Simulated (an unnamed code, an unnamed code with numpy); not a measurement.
## TiO2 (Anatase): band edges, effective masses and transport

It takes space group I4_1/amd (No. 141, tetragonal). The conventional cell has a = 3.770 Å, b = 3.770 Å, c = 9.555 Å, α = 90.00°, β = 90.00°, γ = 90.00°. Nearest to Ti lie 6 O at 1.93 to 1.98 Å. O has 3 Ti at 1.93 to 1.98 Å nearest. Farther neighbours and most contacts between anions are not listed.

```xyz
6
Lattice="-1.8849 1.8849 4.7776 1.8849 -1.8849 4.7776 1.8849 1.8849 -4.7776" Properties=species:S:1:pos:R:3 pbc="T T T"
Ti    0.0000    0.0000    0.0000
Ti    0.0000    1.8849    2.3888
O     0.0000    0.0000    1.9826
O     0.0000    1.8849    4.3714
O     0.0000    1.8849    0.4063
O     0.0000    0.0000    7.5727
```

```yaml
method: DFT PBEsol, scalar-relativistic, plane waves, PAW; PAW set soft_1
program: the unnamed code and the unnamed code with numpy post-processing
settings_of_one_run: cutoff 600 eV, 8×8×8 k-mesh, fixed occupations, PAW set soft 1
cost: 7 runs, 39 s in all on 4 threads of Arm Neoverse V2, shared host (the runs of this entry)
notes: Semilocal functionals usually give gaps that are too small, and light masses that are too light along with them.
gap: 2.110 eV, indirect
valence_band_maximum: Γ–X at 0.87
conduction_band_minimum: Γ
electron_masses_m: 0.392, 0.392, 3.86
hole_masses_m: 0.9, 1.72, 2.27
hole_valleys: 4
seebeck_coefficient_at_300_k_n_type_1e19_cm_minus3_x_y_z: -281, -281, -281 µV/K
seebeck_coefficient_at_300_k_p_type_1e19_cm_minus3_x_y_z: 476, 476, 468 µV/K
```

TiO2 (Anatase) has an indirect gap of 2.11 eV at this level, from Γ–X at 0.87 to Γ, with conductivity masses of 0.56 mₑ (from the curvature) for electrons and 1.4 mₑ for holes. The conduction valley is strongly anisotropic: its heaviest mass is 9.8 times its lightest.

[Launcher and loader lines and one remark on files are left out of these logs.]

[Logs are printed without paths, hosts, clocks, repeated set-up lines and the standing remarks that a program may print on its own settings, such as how far it seeks lower states.]

[Hosts, paths, dates, database ids (printed as entryN), source tags and the programs' standing remarks are cut or masked in the printed files.]
